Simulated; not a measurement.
# Monolayer ZrBrN: surface electronic structure, part 3 of 3

Wanted: the bands by layer, the work function or ionisation potential, and valence spectra of monolayer ZrBrN.

DFT, PBEsol, plane-wave PAW, default files, scalar-relativistic.

So far, gap on the k-mesh (eV): step 3 (relaxing the atoms) 1.79.

## 4. Bands by layer (continued)

Share of each shell in the spectrum's area (%), by photon energy:

```csv
shell,100 eV,600 eV,1486.7 eV,5414.7 eV
Br 4s,19.9,10.6,11.8,19.3
Br 4p,25.5,25.6,23.6,18.9
Zr 4p,14.3,43.6,53.3,56.6
Zr 4d,3.2,11.7,6.5,1.9
N 2s,12.2,6.1,3.8,2.2
N 2p,24.5,1.9,0.5,0.1
```

Cross sections used, in Mb an electron:

```csv
shell,100 eV,600 eV,1486.7 eV,5414.7 eV
Br 4s,0.072,0.0060,0.0013,9.5e-5
Br 4p,0.032,0.0050,8.7e-4,3.2e-5
Zr 4p,0.067,0.012,0.0024,1.1e-4
Zr 4d,0.029,0.0064,5.6e-4,6.9e-6
N 2s,0.23,0.0060,5.8e-4,1.4e-5
N 2p,0.17,6.8e-4,2.8e-5,1.8e-7
```

Regions along c: top from 11.8 to 17.6 Å, middle from 10.0 to 11.1 Å.

States with weight above 0.08 nearest the zero at X of the zone, within the window kept, -4.7 to 5.5 eV (levels that the program groups as degenerate share a row):

```csv
E (eV),"weight, total","weight, top","weight, middle"
-3.88,2.00,0.77,0.28
-3.00,2.00,0.13,1.23
-3.00,2.00,0.48,0.56
-2.50,2.00,0.72,0.34
-1.06,2.00,0.11,1.17
-0.98,2.00,0.94,0.09
3.50,2.00,0.32,0.56
3.75,2.00,0.28,0.44
4.59,2.00,0.44,0.69
```

States with weight above 0.08 nearest the zero at Γ of the zone, within the window kept, -4.7 to 5.5 eV (levels that the program groups as degenerate share a row):

```csv
E (eV),"weight, total","weight, top","weight, middle"
-2.28,1.00,0.24,0.40
-2.06,1.00,0.34,0.18
-1.96,1.00,0.39,0.13
-1.59,1.00,0.46,0.06
-1.43,1.00,0.48,0.01
-1.04,1.00,0.44,0.08
-0.50,1.00,0.29,0.32
0.00,1.00,0.06,0.69
1.79,1.00,0.07,0.31
3.23,1.00,0.24,0.25
```

States with weight above 0.08 nearest the zero at Y of the zone, within the window kept, -4.7 to 5.5 eV (levels that the program groups as degenerate share a row):

```csv
E (eV),"weight, total","weight, top","weight, middle"
-3.75,2.00,0.48,0.39
-3.48,2.00,0.05,1.29
-3.41,2.00,0.19,1.18
-2.67,2.00,0.95,0.03
-1.58,2.00,0.66,0.36
-0.97,2.00,0.87,0.15
2.85,2.00,0.46,0.52
3.92,2.00,0.45,0.60
4.19,2.00,0.28,0.46
```

States with weight above 0.08 nearest the zero at S of the zone, within the window kept, -4.7 to 5.5 eV (levels that the program groups as degenerate share a row):

```csv
E (eV),"weight, total","weight, top","weight, middle"
-4.72,2.00,0.20,1.06
-3.40,2.00,0.78,0.27
-2.52,2.00,0.89,0.09
-2.43,2.00,0.39,0.76
-1.69,2.00,0.71,0.42
-1.57,2.00,0.21,0.75
3.15,2.00,0.50,0.65
3.26,2.00,0.26,0.68
4.97,2.00,0.35,0.45
```

The largest force component on a free atom is 0.073 eV/Å. The relaxation held a dispersion term that this run leaves out, so the two needn't agree; the term doesn't enter the levels.

## 5. Constant-energy maps

Analysers record intensity over the zone at fixed energy, so the same weights are taken on a square grid of wave vectors.

input.yaml reads:

```yaml
crystal:
  lattice:
    - [3.5645068241, 0.0, 0.0]
    - [0.0, 4.0764933241, 0.0]
    - [0.0, 0.0, 21.0907]
  atoms:
    - { symbol: Br, position: [0.5, 0.5, 0.6400741031] }
    - { symbol: Zr, position: [0.0, 0.5, 0.5417856184] }
    - { symbol: "N", position: [0.0, 0.0, 0.5135060116] }
    - { symbol: "N", position: [0.5, 0.5, 0.4864939884] }
    - { symbol: Zr, position: [0.5, 0.0, 0.4582143816] }
    - { symbol: Br, position: [0.0, 0.0, 0.3599258969] }
kpoints:
  mp_grid: { grid: [8, 6, 1] }
scf:
  occupations: { method: fermi_dirac, width: 0.02 }
  n_extra_bands: 8
hamiltonian:
  xc: pbesol
  pseudopotentials: { kind: paw }
output:
  forces: true
  write_potential: true
  volumetric_format: []
  eigenstates:
    kpoints:
      - [0.3827679, 0.2941121, 0.0]
      - [0.4599219, 0.2941121, 0.0]
      - [-0.462924, 0.2941121, 0.0]
      - [-0.38577, 0.2941121, 0.0]
      - [-0.308616, 0.2941121, 0.0]
      - [-0.231462, 0.2941121, 0.0]
      # [... 73 more points ...]
      - [-0.077154, 0.0, 0.0]
      - [0.0, 0.0, 0.0]
    e_range: [-3.0, 1.5]
    unfold:
      supercell_matrix: [[1, 0, 0], [0, 1, 0], [0, 0, 1]]
      layers:
        axis: 3
        edges: [0.16595, 0.441211, 0.473184, 0.526816, 0.558789, 0.83405]
```

Run with:

```console
$ dft run input.yaml --threads 2 --pin off --max-ram 4096MiB --backend cpu --events-out ev --progress --plain --runs-dir out
```

Numbers of over 12 decimals in the logs are rounded to 6 here.

The log of the run:

```text
[...]
Crystal: 6 atoms, lattice volume = 306.462 Å³
Basis set: ecut = 420 eV, 5941 PW (Γ), exchange–correlation on 48×60×288 points (8 copies of the dense FFT grid, shifted against one another)
Bands: 32, of which v1, the nominal top of the filled ones, is band 24 counted from 1 (23 counted from 0)
Symmetry: 8 space group operations
[...]
k-points: 20 of 48
[...]
SCF iter   1: F=—  HF=-14497.381092 eV  |F-HF|=—  |Δ(HF+E_count)|=         —  Δρ=5.89e-3  dr2=1.21e-1  ethr=1.77e-3  ⟨swp⟩=9.7  Hψ=3580  notcnv=0  defer=1
[...]
SCF iter   8: F=-14497.359194 eV  HF=-14497.359194 eV  |F-HF|=6.97e-10  |Δ(HF+E_count)|=   4.02e-8  Δρ=1.60e-6  dr2=1.21e-8  ethr=2.08e-10  ⟨swp⟩=19.1  Hψ=5404  notcnv=0
SCF 1 converged in 8 iterations: F = -14497.359194 eV  dr2 = 1.21e-8
[...]
SCF converged after 8 iterations
Free energy (F): -14497.359194 eV
[...]
Internal energy: -14497.359194 eV  (E = F + TS)
E sigma→0 (E₀):  -14497.359194 eV
Fermi energy:    -0.129006 eV
[...]
--- Forces (eV/Å), atoms counted from 1 ---
  atom   1  Br     0.00000000     0.00000000     0.07311276
  atom   2  Zr     0.00000000     0.00000000     0.02915152
  atom   3  N      0.00000000    -0.00000000    -0.00590351
  atom   4  N      0.00000000     0.00000000     0.00590351
  atom   5  Zr     0.00000000    -0.00000000    -0.02915152
  atom   6  Br     0.00000000    -0.00000000    -0.07311276
  max |Σ_I F_I| component: 0.00e0 eV/Å
--- Band table (eV; the first three rows and the last of 20) ---
  k-point 0: bands = [... 20 lower, -2.4580, -2.0663, -1.5296, -1.0261, 0.7681, 2.2007, 2.2734, 3.3768, ... 4 higher]
  k-point 1: bands = [... 20 lower, -2.6832, -2.0592, -1.7523, -1.3485, 1.4346, 2.1100, 2.4280, 2.6963, ... 4 higher]
  k-point 2: bands = [... 20 lower, -2.6646, -2.2913, -2.0343, -1.9340, 2.0026, 2.1132, 2.3637, 2.5216, ... 4 higher]
  k-point 19: bands = [... 20 lower, -2.7186, -2.7186, -2.5985, -2.5985, 2.1201, 2.1201, 2.2367, 2.2367, ... 4 higher]
```

It took 30 s on 2 threads of Arm Neoverse V1, shared host; peak memory 0.75 GiB.

A(k, E = -0.30 eV), top over kx and ky. Zero: valence-band maximum; centre [0, 0, 0]; axes [1, 0, 0], [0, 1, 0].

Values in eV⁻¹, 12 rows by 16 columns, each cell a mean:
```
0.031 0.027 0.028 0.030 0.026 0.023 0.031 0.051 0.051 0.031 0.023 0.026 0.030 0.028 0.027 0.031
0.016 0.015 0.015 0.017 0.018 0.019 0.029 0.048 0.048 0.029 0.019 0.018 0.017 0.015 0.015 0.016
0.016 0.015 0.015 0.017 0.018 0.019 0.028 0.048 0.048 0.028 0.019 0.018 0.017 0.015 0.015 0.016
0.037 0.029 0.030 0.036 0.028 0.024 0.033 0.051 0.051 0.033 0.024 0.028 0.036 0.030 0.029 0.037
0.064 0.045 0.048 0.063 0.051 0.044 0.073 0.119 0.119 0.073 0.044 0.051 0.063 0.048 0.045 0.064
0.054 0.051 0.052 0.054 0.053 0.066 0.130 0.180 0.180 0.130 0.066 0.053 0.054 0.052 0.051 0.054
0.054 0.051 0.052 0.054 0.053 0.066 0.130 0.180 0.180 0.130 0.066 0.053 0.054 0.052 0.051 0.054
0.064 0.045 0.048 0.063 0.051 0.044 0.073 0.119 0.119 0.073 0.044 0.051 0.063 0.048 0.045 0.064
0.037 0.029 0.030 0.036 0.028 0.024 0.033 0.051 0.051 0.033 0.024 0.028 0.036 0.030 0.029 0.037
0.016 0.015 0.015 0.017 0.018 0.019 0.028 0.048 0.048 0.028 0.019 0.018 0.017 0.015 0.015 0.016
0.016 0.015 0.015 0.017 0.018 0.019 0.029 0.048 0.048 0.029 0.019 0.018 0.017 0.015 0.015 0.016
0.031 0.027 0.028 0.030 0.026 0.023 0.031 0.051 0.051 0.031 0.023 0.026 0.030 0.028 0.027 0.031
```
Columns: kx (Å⁻¹) from -1.09 to 1.09; rows upwards: ky (Å⁻¹) from -1.09 to 1.09.

A(k, E = -0.80 eV), top over kx and ky. Zero: valence-band maximum; centre [0, 0, 0]; axes [1, 0, 0], [0, 1, 0].

Ten even steps from '0' (0.03 eV⁻¹) to '9' (1.41 eV⁻¹):
```
02201101710110220
00000001410000000
00000000400000000
00000000400000000
10010001510001001
01100113931100110
02200001810000220
33333108280133333
64466913231966446
33333108280133333
02200001810000220
01100113931100110
10010001510001001
00000000400000000
00000000400000000
00000001410000000
02201101710110220
```
Columns: kx (Å⁻¹) from -1.09 to 1.09; rows upwards: ky (Å⁻¹) from -1.09 to 1.09.

Levels are drawn here with a half width of 0.08 eV, so heights of A(k,E) don't compare between steps with other widths.

In the map at -0.30 eV the intensity peaks 0.00 Å⁻¹ from the map's centre (the map runs past the first zone), and 11 % of the points pass 30 % of that peak; the grid step of 0.14 Å⁻¹ is coarse against sharp contours.

## 6. Outcome

| Property | Result |
| --- | --- |
| ionisation potential | 6.35 eV |
| electron affinity (Kohn–Sham) | 4.56 eV |

What this shows: The valence top of monolayer ZrBrN lies 6.35 eV below the vacuum and the lowest empty level 4.56 eV. The gap on the path is direct at Γ. The scalar-relativistic gap is 0.25 eV wider than in the crystal as given, the usual direction, since the bands that disperse along the stacking narrow in few sheets; relaxation of the sheet may add to it. At 1486.7 eV the valence spectrum has its highest listed peaks within 13 eV at 1.6 eV (Br 4p), 2.6 eV (Br 4p) and 3.3 eV (Br 4p), and the deeper Zr 4p line at 26.3 eV is higher still (without the spin–orbit splitting that a measurement shows). The shell named is the one with most of the intensity, cross sections included, not always the one with most states there. The affinity uses the Kohn–Sham gap, which is too small, so the true affinity is lower and the true ionisation potential usually higher.

[Logs are printed without paths, hosts, clocks, repeated set-up lines and the standing remarks that a program may print on its own settings, such as how far it seeks lower states.]

[Hosts, paths, dates, database ids (printed as entryN), source tags and the programs' standing remarks are cut or masked in the printed files.]

[Maps of the electrostatic potential energy from the program leave out the sawtooth potential of an applied field or a dipole correction, so their vacuum need not be flat; work functions include it.]
